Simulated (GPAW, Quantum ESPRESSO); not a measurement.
The O K edge of atom 5 in Ca3SnO (Pm-3m), with 6 Ca at 2.42 Å (octahedral, site symmetry m-3m), was computed in 2 ways: excited-electron core hole (neutral cell) and no core hole. Program and functional: Quantum ESPRESSO XSpectra, LDA, Lorentzian half width 0.3 eV up to 4 eV, rising linearly to 2.5 eV at 25 eV; cells of 5 and 10 atoms (the run without a hole in the smaller).

Each run is counted from its own lowest empty level or Fermi level and scaled to a mean of 1 over its first 20 eV.

```
E (eV)  run 1  run 2
  -2.0   0.04   0.07
  -1.5   0.05   0.09
  -1.0   0.06   0.15
  -0.5   0.09   0.28
   0.0   0.15   0.86
   0.5   0.26   1.69
   1.0   0.70   1.69
   1.5   1.39   1.42
   2.0   1.39   1.31
   2.5   1.09   0.89
   3.0   1.31   1.36
   3.5   0.99   2.44
   4.0   0.91   2.42
   4.5   1.59   2.02
   5.0   2.28   1.49
   5.5   2.49   0.84
   6.0   2.16   0.89
   6.5   1.54   1.06
   7.0   1.28   0.94
   7.5   1.38   0.75
   8.0   1.34   0.64
   8.5   1.08   0.57
   9.0   0.87   0.58
   9.5   0.76   0.60
  10.0   0.71   0.61
  10.5   0.68   0.62
  11.0   0.66   0.63
  11.5   0.66   0.66
  12.0   0.67   0.71
  12.5   0.68   0.76
  13.0   0.71   0.81
  13.5   0.74   0.83
  14.0   0.77   0.84
  14.5   0.79   0.84
  15.0   0.79   0.83
  15.5   0.78   0.81
  16.0   0.76   0.81
  16.5   0.76   0.80
  17.0   0.76   0.79
  17.5   0.77   0.80
  18.0   0.77   0.81
  18.5   0.77   0.82
  19.0   0.77   0.84
  19.5   0.77   0.85
  20.0   0.79   0.85
  20.5   0.80   0.84
  21.0   0.80   0.82
  21.5   0.80   0.80
  22.0   0.79   0.79
  22.5   0.77   0.77
  23.0   0.76   0.76
  23.5   0.75   0.74
  24.0   0.74   0.73
  24.5   0.73   0.72
  25.0   0.72   0.72
  25.5   0.71   0.71
  26.0   0.71   0.71
  26.5   0.70   0.71
  27.0   0.70   0.71
  27.5   0.70   0.71
  28.0   0.69   0.71
  28.5   0.69   0.71
  29.0   0.69   0.70
  29.5   0.70   0.70
  30.0   0.70   0.69
  30.5   0.70   0.67
  31.0   0.70   0.66
  31.5   0.69   0.64
  32.0   0.68   0.62
```

**Question.** Which run is which?

Run 1: no core hole (area from −2 to 6 eV 8.0, main maxima 2.1 eV (1.42), 3.1 eV (1.38), 5.4 eV (2.50) and 7.8 eV (1.40)). Run 2: excited-electron core hole (neutral cell) (area from −2 to 6 eV 9.7, main maxima 0.7 eV (1.74), 1.7 eV (1.49), 3.6 eV (2.61) and 6.6 eV (1.07)). With each curve scaled to its own mean, the area from −2 to 6 eV with the hole is 9.7 against 8.0, and the centre of weight from −1 to 20 eV moves by -0.5 eV: the hole pulls the absorber's empty states down.

Wall times in the study that this comes from, which may hold more runs than are used here (LDA, Ca3SnO, cutoff 50 Ry), on shared hosts:

| program | run | atoms | k-mesh | core hole | hardware | wall time |
| --- | --- | --- | --- | --- | --- | --- |
| Quantum ESPRESSO's pw.x | SCF | 5 | 6×6×6 | – | 4 MPI ranks of Arm Neoverse V1 | 31 s |
| Quantum ESPRESSO's xspectra.x | a stored spectrum broadened anew | 5 | 6×6×6 | – | 1 thread of Arm Neoverse V1 | 2.7 s |
| Quantum ESPRESSO's pw.x | SCF | 10 | 5×5×5 | XCH | 4 MPI ranks of Arm Neoverse V1 | 89 s |
| Quantum ESPRESSO's xspectra.x | a stored spectrum broadened anew | 10 | 6×6×6 | XCH | 1 thread of Arm Neoverse V1 | 3 s |

Each time is that of one step. Some steps read the files of earlier runs, which need not all be listed here.

[Banner, clock and machine lines of the logs are left out without a mark of their own.]

[Logs are printed without paths, hosts, clocks, repeated set-up lines and the standing remarks that a program may print on its own settings, such as how far it seeks lower states.]

[Hosts, paths, dates, database ids (printed as entryN), source tags and the programs' standing remarks are cut or masked in the printed files.]

[Lists of maxima count a maximum above −3 eV only where it reaches 4 % of the highest in the window and stands out from its surroundings by 2 % of it (1.5 % where it reaches 55 %); shoulders and weaker maxima are passed over, and of the rest the first, up to two pre-edge ones and the few strongest are named.]

[This study's Quantum ESPRESSO runs used version 7.5.]
